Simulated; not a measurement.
# YN: the band gap under zero-point and thermal motion, part 2 of 4

Wanted: the zero-point renormalisation and temperature dependence of the gap of YN.

DFT PBE, scalar-relativistic, plane waves, PAW; PAW set soft_1.

So far, gap on the ground-state mesh (eV): step 2 (run at the given cell) 0.177; step 3 (curvature at the band edges) 0.177.

### 5. Phonons

Input file input.yaml:

```yaml
crystal:
  lattice:
    - [0.0, 2.4385, 2.4385]
    - [2.4385, 0.0, 2.4385]
    - [2.4385, 2.4385, 0.0]
  atoms:
    - { symbol: "Y", position: [0.0, 0.0, 0.0] }
    - { symbol: "N", position: [0.5, 0.5, 0.5] }
kpoints:
  mp_grid: { grid: [12, 12, 12] }
hamiltonian:
  xc: pbe
  pseudopotentials: { kind: paw, paw: { folder: soft_1 } }
scf:
  occupations: { method: fixed }
output:
  eigenvalues: true
phonons:
  method: dfpt
  qmesh: [3, 3, 3]
  temperatures: { t_max: 1000, t_step: 50 }
  qpath:
    path:
      - [[0.0, 0.0, 0.0], [0.5, 0.0, 0.5], [0.625, 0.25, 0.625]]
      - [[0.375, 0.375, 0.75], [0.0, 0.0, 0.0], [0.5, 0.5, 0.5], [0.5, 0.25, 0.75], [0.5, 0.0, 0.5]]
    npoints: 10
```

Launch:

```
dft run input.yaml --threads 4 --pin off --max-ram 10240MiB --backend cpu --events-out ev --progress --plain --runs-dir out
```

Numbers of over 12 decimals in the logs are rounded to 6 here.

What it wrote:

```text
[...]
Crystal: 2 atoms, lattice volume = 29.000 Å³
Basis set: ecut = 420 eV, 537 PW (Γ), exchange–correlation on 48×48×48 points (8 copies of the dense FFT grid, shifted against one another)
Bands: 12, of which v1, the nominal top of the filled ones, is band 8 counted from 1 (7 counted from 0)
Symmetry: 48 space group operations
k-points: 72 of 1728
[...]
SCF iter   1: F=—  HF=-4236.236706 eV  |F-HF|=—  |Δ(HF+E_count)|=         —  Δρ=4.89e-2  dr2=9.54e-1  ethr=3.10e-3  ⟨swp⟩=4.0  Hψ=4144  notcnv=0  defer=99
[...]
SCF iter   8: F=-4236.098589 eV  HF=-4236.098589 eV  |F-HF|=3.64e-12  |Δ(HF+E_count)|=  7.37e-10  Δρ=2.30e-7  dr2=5.81e-12  ethr=1.00e-12  ⟨swp⟩=5.1  Hψ=5112  notcnv=0
SCF 1 converged in 8 iterations: F = -4236.098589 eV  dr2 = 5.81e-12
[...]
k-points: 163 of 1728 (irreducible under 8 space group operations, time reversal used)
[...]
SCF iter   1: F=—  HF=-4236.098589 eV  |F-HF|=—  |Δ(HF+E_count)|=         —  Δρ=4.22e-7  dr2=5.63e-11  ethr=4.28e-8  ⟨swp⟩=3.1  Hψ=14799  notcnv=0  defer=251
eigensolver tolerance schedule: the retry pair's looser diagonalisation over-reported the residual by 121534.51 of it (diagonalisation noise at an unbounded share of the residual, at the tolerance the schedule requests for it); recorded, not acted on — ethr = c·dr2/N_el stays at c = 1.0e-1
[...]
SCF iter   2: F=—  HF=-4236.098589 eV  |F-HF|=—  |Δ(HF+E_count)|=   3.97e-7  Δρ=8.72e-7  dr2=2.39e-10  ethr=1.00e-12  ⟨swp⟩=5.9  Hψ=8713  notcnv=0
SCF iter   3: F=-4236.098589 eV  HF=-4236.098589 eV  |F-HF|=1.73e-11  |Δ(HF+E_count)|=  4.37e-11  Δρ=3.13e-7  dr2=2.54e-11  ethr=1.00e-12  ⟨swp⟩=1.0  Hψ=4959  notcnv=0
SCF 2 converged in 3 iterations: F = -4236.098589 eV  dr2 = 2.54e-11
[...]
Bands: 9, of which v1, the nominal top of the filled ones, is band 8 counted from 1 (7 counted from 0)
k-points: 280
[...]
Eigensolver: Dense (280 Hₖ)
SCF iter   1: F=—  HF=-4236.098259 eV  |F-HF|=—  |Δ(HF+E_count)|=         —  Δρ=1.38e-4  dr2=1.81e-6  ethr=1.00e-1
[...]
SCF iter   4: F=-4236.098261 eV  HF=-4236.098261 eV  |F-HF|=1.81e-9  |Δ(HF+E_count)|=   9.76e-8  Δρ=4.30e-6  dr2=1.74e-9  ethr=2.96e-9
SCF 1 converged in 4 iterations: F = -4236.098261 eV  dr2 = 1.74e-9
[...]
DFPT response loops at q = (0, 0, 0.333333) (fractional): preconditioner auto → Resta (q_TF=auto, 2.471 Å⁻¹)  ε∞=18.4 (no band partly filled); β = 1.00, the filter's whole step (`scf.mixing.beta` (0.50) is not read by the response loops at its default; to damp them type it under 1.00, their step now; it binds the ground state too); Broyden in place of MSR1
[...]
SCF converged after 8 iterations
Free energy (F): -4236.098589 eV
[...]
Internal energy: -4236.098589 eV  (E = F + TS)
E sigma→0 (E₀):  -4236.098589 eV
Fermi energy:    12.122782 eV
[...]
--- Band table (eV; the first three rows and the last of 72) ---
  k-point 0: bands = [... 4 lower, -0.7860, 12.1228, 12.1228, 12.1228, 15.2776, 15.2776, 15.2776, 16.3591]
  k-point 1: bands = [... 4 lower, -0.6623, 11.6695, 11.8755, 11.8755, 15.3360, 15.4520, 15.4520, 16.7711]
  k-point 2: bands = [... 4 lower, -0.3320, 10.7094, 11.3253, 11.3253, 15.4787, 15.9252, 15.9252, 17.7224]
  k-point 71: bands = [... 4 lower, 0.1262, 9.9619, 10.5864, 10.5864, 16.1461, 16.1461, 19.4962, 20.1128]
--- Phonons (Γ-DFPT): 2 representative perturbations + reference (Σ response iterations 6) ---
  ASR residual: 1.376e-4 → 0.000e0 eV/Å²; symmetrization residual: 3.947e-7 eV/Å²
  ASR residual per site (eV/Å²): 7.52e-5 1.38e-4
  Γ frequencies (cm⁻¹): 0.00 0.00 0.00 178.45 178.45 178.45
  Unit cell's response to a homogeneous field: 3 representative field directions (Σ response iterations 15)
  ε∞ (high-frequency dielectric tensor):
       13.289185     0.000000    -0.000000
        0.000000    13.289185     0.000000
       -0.000000     0.000000    13.289185
  ε⁰ (static dielectric tensor): not given — the deck does not say what the cell's rigid motions are, and on a molecule in a box or a wire the rigid rotations would enter the sum over the modes at Γ. For a crystal or a slab, whose only rigid motions are the translations, set phonons.rigid_motions: translations.
  Born effective charges Z* (e; rows j = field, columns β = displacement):
    site 0:
         4.61722    0.00000   -0.00000
         0.00000    4.61722   -0.00000
         0.00000   -0.00000    4.61722
    site 1:
        -4.61722   -0.00000    0.00000
        -0.00000   -4.61722    0.00000
        -0.00000    0.00000   -4.61722
  Z* charge neutrality: 6.703e-4 e pre-enforcement
  solved inside a basis spanned on the 12×12×12 k-mesh, on 14×14×14 k-points transformed towards the longest dipole: ε∞ is read to err by 4.3e-2, Z* by 1.8e-2 e; Z* is corrected for what the basis lacks
  optical modes at Γ without the LO–TO term, one row a degenerate level:
      ω (cm⁻¹)  modes    IR ((D/Å)²/amu)
        178.45      3           121.9381
  optical modes at Γ + LO–TO along q̂ = [1.0000, 0.0000, 0.0000]:
      ω (cm⁻¹)  modes    IR ((D/Å)²/amu)
        178.45      2            81.2921
        506.75      1            40.6460
  optical modes at Γ + LO–TO along q̂ = [0.0000, 1.0000, 0.0000]:
      ω (cm⁻¹)  modes    IR ((D/Å)²/amu)
        178.45      2            81.2921
        506.75      1            40.6460
  optical modes at Γ + LO–TO along q̂ = [0.0000, 0.0000, 1.0000]:
      ω (cm⁻¹)  modes    IR ((D/Å)²/amu)
        178.45      2            81.2921
        506.75      1            40.6460
--- Phonons (arbitrary-q DFPT): 4 irreducible q on the 3×3×3 mesh ---
  q = [0.0000, 0.0000, 0.0000] (star 1, of the zone-centre solve; hermiticity 5.57e-7, symmetrization 3.65e-13): -0.00 -0.00 0.00 178.45 178.45 178.45
  q = [0.0000, 0.0000, 0.3333] (star 8, 2 solved perturbations on 936 of 1728 k-point pairs; hermiticity 8.17e-8, symmetrization 7.57e-10): 123.57 123.57 259.35 350.28 350.28 557.94
  q = [0.0000, 0.3333, 0.3333] (star 6, 4 solved perturbations in 1608 linear systems a pass and spin channel, the states on 510 of 1728 k-point pairs; hermiticity 1.42e-7, symmetrization 5.77e-9): 148.78 148.78 218.41 283.34 283.34 496.57
[...]
sum rule: each row above includes the acoustic sum rule's correction from the zone centre's row sums; it moved no ω² by more than (1.63 cm⁻¹)²
  mesh force constants: q→R imaginary residual 0.00e0; ASR residual 1.376e-4 → 0.000e0 eV/Å²; symmetrization residual 7.105e-15 eV/Å²
  interpolated dispersion: 63 rows × 6 modes
  density of states and harmonic sums: on the 24×24×24 q-mesh, interpolated from the force constants of a 3×3×3 supercell (with the dipole–dipole term)
  largest difference from the sums on the solved wave vectors: F 1.84e-2 eV, S 2.81e-5 and C_V 9.44e-6 eV/K
  zero-point energy: 0.107914 eV/cell   skipped modes (ω ≤ 0): 3   left out of the sums: 3.62e-5 of the cell's modes: C_V's classical limit lies that fraction below 3 k_B per atom; for a crystal, a wire or a layer, F and S can be off by more, and a phonons.interpolated_qmesh denser along its periods is the remedy for the sampling
```

Run time: 48 s. Hardware: 4 threads of Arm Neoverse V2, shared host; peak memory 1.1 GiB; 3 min of CPU time.

This step gave:

```
ε static absent           : rigid_motions_undeclared
lowest on path            : 0 cm⁻¹
zero point energy         : 0.1079 eV/cell
unstable on mesh          : no
share imaginary           : 0
highest frequency         : 577.3 cm⁻¹
mean frequency            : 290.1 cm⁻¹
Debye temperature moment2 : 592 K, from the second moment of the spectrum
log mean frequency        : 259.1 cm⁻¹
```

LO-TO term included. The phonon branches at the labelled points (cm⁻¹):

```
    point  branch 1  branch 2  branch 3  branch 4  branch 5  branch 6
        Γ         0         0         0       178       178       507
  halfway       125       125       195       260       260       530
        X       163       163       226       301       301       427
  halfway       163       183       224       316       345       425
        U       160       217       222       347       416       432
jump to K       160       217       222       347       416       432
  halfway       110       142       227       300       335       544
        Γ         0         0         0       178       178       507
  halfway       100       100       205       300       300       540
        L       145       145       309       397       397       578
  halfway       157       178       272       378       398       518
        W       201       206       206       394       394       422
  halfway       178       183       222       337       366       422
        X       163       163       226       301       301       427
```

The phonon branches as a text plot (rows in cm⁻¹):

```
    566 |                                     *******
    542 |   ****             *****          **       *
    518 |***    *           *     **********          *
    493 |        *                                     *
    469 |         **       *                            *
    445 |           *
    421 |            ******                              ********
    397 |                  **                   *************
    373 |               *  ****                *     ****  ***
    349 |              * **    *              *              **
    325 |              **      **            *                **
    301 |         *****         **          *  ******          **
    277 |       **               *         *  *      **
    253 |    ***           *****  **                   **
    229 |   *    **********     * ***     *  *           *  *****
    205 |  *   **       ** **    *  *    *  *           *****
    181 |**  **        *     **      ****            *****  ***
    156 |        ************  *  **       *     *******       **
    132 |   *  **            ****         *   ***
    108 |    **                 **  *       **
     84 |  **                    ***     * *
     60 | **                        **    *
     36 | *                          *  **
     12 |*                            ***
         Γ           X  U|K            Γ         L        W     X
```

The phonon density of states has structure finer than the step of the table below, so its rows give means over 20 cm⁻¹, whole bins alone (the curve runs from 2.5 to 578 cm⁻¹). Peaks (cm⁻¹: height): 162.5: 0.0367, 227.5: 0.0227, 372.5: 0.0313, 397.5: 0.0252, 537.5: 0.0179.

Tetrahedra on 24 24 24, mean over bins of 5 cm⁻¹. Table of phonon density of states by wavenumber; means over each step:

```
wavenumber (cm⁻¹)  phonon density of states (1/cm⁻¹/cell)
               20                                  1.5e-4
               40                                  6.4e-4
               60                                 0.00157
               80                                 0.00310
              100                                 0.00555
              120                                 0.00998
              140                                  0.0221
              160                                  0.0323
              180                                  0.0188
              200                                  0.0123
              220                                  0.0125
              240                                  0.0160
              260                                  0.0145
              280                                  0.0105
              300                                  0.0103
              320                                  0.0108
              340                                  0.0131
              360                                  0.0187
              380                                  0.0224
              400                                  0.0142
              420                                 0.00266
              440                                 0.00415
              460                                 0.00417
              480                                 0.00474
              500                                 0.00571
              520                                 0.00954
              540                                  0.0143
              560                                 0.00459
```

### 6. Reference at rest

The undisplaced cell with the same mesh and settings, so that errors cancel in the differences.

System of this step: YN. The cell holds 54 atoms: 27 Y and 27 N. Its edges and angles: a = 10.346 Å, b = 10.346 Å, c = 10.346 Å, α = 60.0°, β = 60.0°, γ = 60.0°. It derives from YN, repeated 3×3×3.

Input file input.yaml:

```yaml
crystal:
  lattice:
    - [0.0, 7.3155, 7.3155]
    - [7.3155, 0.0, 7.3155]
    - [7.3155, 7.3155, 0.0]
  atoms:
    - { symbol: "Y", position: [0.0, 0.0, 0.0] }
    - { symbol: "Y", position: [0.3333333333, 0.0, 0.0] }
    - { symbol: "Y", position: [0.6666666667, 0.0, 0.0] }
    - { symbol: "Y", position: [0.0, 0.3333333333, 0.0] }
    - { symbol: "Y", position: [0.3333333333, 0.3333333333, 0.0] }
    - { symbol: "Y", position: [0.6666666667, 0.3333333333, 0.0] }
    - { symbol: "Y", position: [0.0, 0.6666666667, 0.0] }
    - { symbol: "Y", position: [0.3333333333, 0.6666666667, 0.0] }
    - { symbol: "Y", position: [0.6666666667, 0.6666666667, 0.0] }
    - { symbol: "Y", position: [0.0, 0.0, 0.3333333333] }
    - { symbol: "Y", position: [0.3333333333, 0.0, 0.3333333333] }
    - { symbol: "Y", position: [0.6666666667, 0.0, 0.3333333333] }
    - { symbol: "Y", position: [0.0, 0.3333333333, 0.3333333333] }
    - { symbol: "Y", position: [0.3333333333, 0.3333333333, 0.3333333333] }
    - { symbol: "Y", position: [0.6666666667, 0.3333333333, 0.3333333333] }
    - { symbol: "Y", position: [0.0, 0.6666666667, 0.3333333333] }
    - { symbol: "Y", position: [0.3333333333, 0.6666666667, 0.3333333333] }
    - { symbol: "Y", position: [0.6666666667, 0.6666666667, 0.3333333333] }
    - { symbol: "Y", position: [0.0, 0.0, 0.6666666667] }
    - { symbol: "Y", position: [0.3333333333, 0.0, 0.6666666667] }
    - { symbol: "Y", position: [0.6666666667, 0.0, 0.6666666667] }
    - { symbol: "Y", position: [0.0, 0.3333333333, 0.6666666667] }
    - { symbol: "Y", position: [0.3333333333, 0.3333333333, 0.6666666667] }
    - { symbol: "Y", position: [0.6666666667, 0.3333333333, 0.6666666667] }
    - { symbol: "Y", position: [0.0, 0.6666666667, 0.6666666667] }
    - { symbol: "Y", position: [0.3333333333, 0.6666666667, 0.6666666667] }
    - { symbol: "Y", position: [0.6666666667, 0.6666666667, 0.6666666667] }
    - { symbol: "N", position: [0.1666666667, 0.1666666667, 0.1666666667] }
    - { symbol: "N", position: [0.5, 0.1666666667, 0.1666666667] }
    - { symbol: "N", position: [0.8333333333, 0.1666666667, 0.1666666667] }
    - { symbol: "N", position: [0.1666666667, 0.5, 0.1666666667] }
    - { symbol: "N", position: [0.5, 0.5, 0.1666666667] }
    - { symbol: "N", position: [0.8333333333, 0.5, 0.1666666667] }
    - { symbol: "N", position: [0.1666666667, 0.8333333333, 0.1666666667] }
    - { symbol: "N", position: [0.5, 0.8333333333, 0.1666666667] }
    - { symbol: "N", position: [0.8333333333, 0.8333333333, 0.1666666667] }
    - { symbol: "N", position: [0.1666666667, 0.1666666667, 0.5] }
    - { symbol: "N", position: [0.5, 0.1666666667, 0.5] }
    - { symbol: "N", position: [0.8333333333, 0.1666666667, 0.5] }
    - { symbol: "N", position: [0.1666666667, 0.5, 0.5] }
    - { symbol: "N", position: [0.5, 0.5, 0.5] }
    - { symbol: "N", position: [0.8333333333, 0.5, 0.5] }
    - { symbol: "N", position: [0.1666666667, 0.8333333333, 0.5] }
    - { symbol: "N", position: [0.5, 0.8333333333, 0.5] }
    - { symbol: "N", position: [0.8333333333, 0.8333333333, 0.5] }
    - { symbol: "N", position: [0.1666666667, 0.1666666667, 0.8333333333] }
    - { symbol: "N", position: [0.5, 0.1666666667, 0.8333333333] }
    - { symbol: "N", position: [0.8333333333, 0.1666666667, 0.8333333333] }
    - { symbol: "N", position: [0.1666666667, 0.5, 0.8333333333] }
    - { symbol: "N", position: [0.5, 0.5, 0.8333333333] }
    - { symbol: "N", position: [0.8333333333, 0.5, 0.8333333333] }
    - { symbol: "N", position: [0.1666666667, 0.8333333333, 0.8333333333] }
    - { symbol: "N", position: [0.5, 0.8333333333, 0.8333333333] }
    - { symbol: "N", position: [0.8333333333, 0.8333333333, 0.8333333333] }
kpoints:
  mp_grid: { grid: [2, 2, 2] }
hamiltonian:
  xc: pbe
  pseudopotentials: { kind: paw, paw: { folder: soft_1 } }
scf:
  occupations: { method: gaussian, width: 0.01 }
  n_extra_bands: 13
output:
  stress: true
  eigenvalues: true
  eigenstates:
    kpoints: [[0.0, 0.0, 0.0], [0.0, 0.5, 0.5], [0.5, 0.0, 0.5], [0.5, 0.5, 0.0]]
```

What it wrote:

```text
[...]
Crystal: 54 atoms, lattice volume = 783.001 Å³
Basis set: ecut = 420 eV, 15353 PW (Γ)
Bands: 229, of which v1, the nominal top of the filled ones, is band 216 counted from 1 (215 counted from 0)
Symmetry: 1296 space group operations
[...]
k-points: 3 of 8
[...]
SCF iter   1: F=—  HF=-114378.273697 eV  |F-HF|=—  |Δ(HF+E_count)|=         —  Δρ=4.94e-2  dr2=2.62e1  ethr=3.10e-3  ⟨swp⟩=4.7  Hψ=2774  notcnv=0
[...]
SCF iter   8: F=-114374.411367 eV  HF=-114374.411367 eV  |F-HF|=1.14e-9  |Δ(HF+E_count)|=   3.24e-8  Δρ=6.43e-7  dr2=1.43e-9  ethr=1.14e-11  ⟨swp⟩=1.7  Hψ=1986  notcnv=0
SCF 1 converged in 8 iterations: F = -114374.411367 eV  dr2 = 1.43e-9
[...]
SCF converged after 8 iterations
Free energy (F): -114374.411367 eV
[...]
Internal energy: -114374.411367 eV  (E = F + TS)
E sigma→0 (E₀):  -114374.411367 eV
Fermi energy:    12.219723 eV
[...]
--- Stress (GPa, compression-positive) ---
        3.134033       0.000000       0.000000
       -0.000000       3.134033      -0.000000
        0.000000       0.000000       3.134033
  P = ⅓ Tr σ = 3.1340 GPa (31.340 kbar)
--- Band table (eV) ---
  k-point 0: bands = [... 212 lower, 11.6448, 12.1395, 12.1395, 12.1395, 12.8341, 12.8341, 12.8341, 12.8341, ... 9 higher]
  k-point 1: bands = [... 212 lower, 11.3391, 11.3391, 11.3391, 11.3391, 13.6863, 13.6863, 13.6863, 13.6863, ... 9 higher]
  k-point 2: bands = [... 212 lower, 11.7582, 11.7582, 11.7582, 11.7582, 12.2999, 14.2310, 14.2310, 14.5404, ... 9 higher]
```

Run time: 26 s. Hardware: 4 threads; peak memory 3.7 GiB.

Numbers from this step:

| Quantity | Value |
| --- | --- |
| free energy | -114374.4114 eV |
| pressure | 3.134 GPa |
| energy per atom | -2118.0447 eV |

From the run's Fermi level; bands 1 to 216 are filled. Levels at the listed points:

```
 k1   k2   k3  band 214 (eV)  band 215 (eV)  band 216 (eV)  band 217 (eV)  band 218 (eV)  band 219 (eV)
  0    0    0        -0.0802        -0.0802        -0.0802         0.6144         0.6144         0.6144
  0  0.5  0.5        -0.4615        -0.4615        -0.4615         0.0802          2.011          2.011
0.5    0  0.5        -0.4615        -0.4615        -0.4615         0.0802          2.011          2.011
0.5  0.5    0        -0.4615        -0.4615        -0.4615         0.0802          2.011          2.011
```

The run ends at a pressure of 3.13 GPa.

(Part 2 of 4 ends here.)

[Launcher and loader lines and one remark on files are left out of these logs.]

[Logs are printed without paths, hosts, clocks, repeated set-up lines and the standing remarks that a program may print on its own settings, such as how far it seeks lower states.]

[Hosts, paths, dates, database ids (printed as entryN), source tags and the programs' standing remarks are cut or masked in the printed files.]
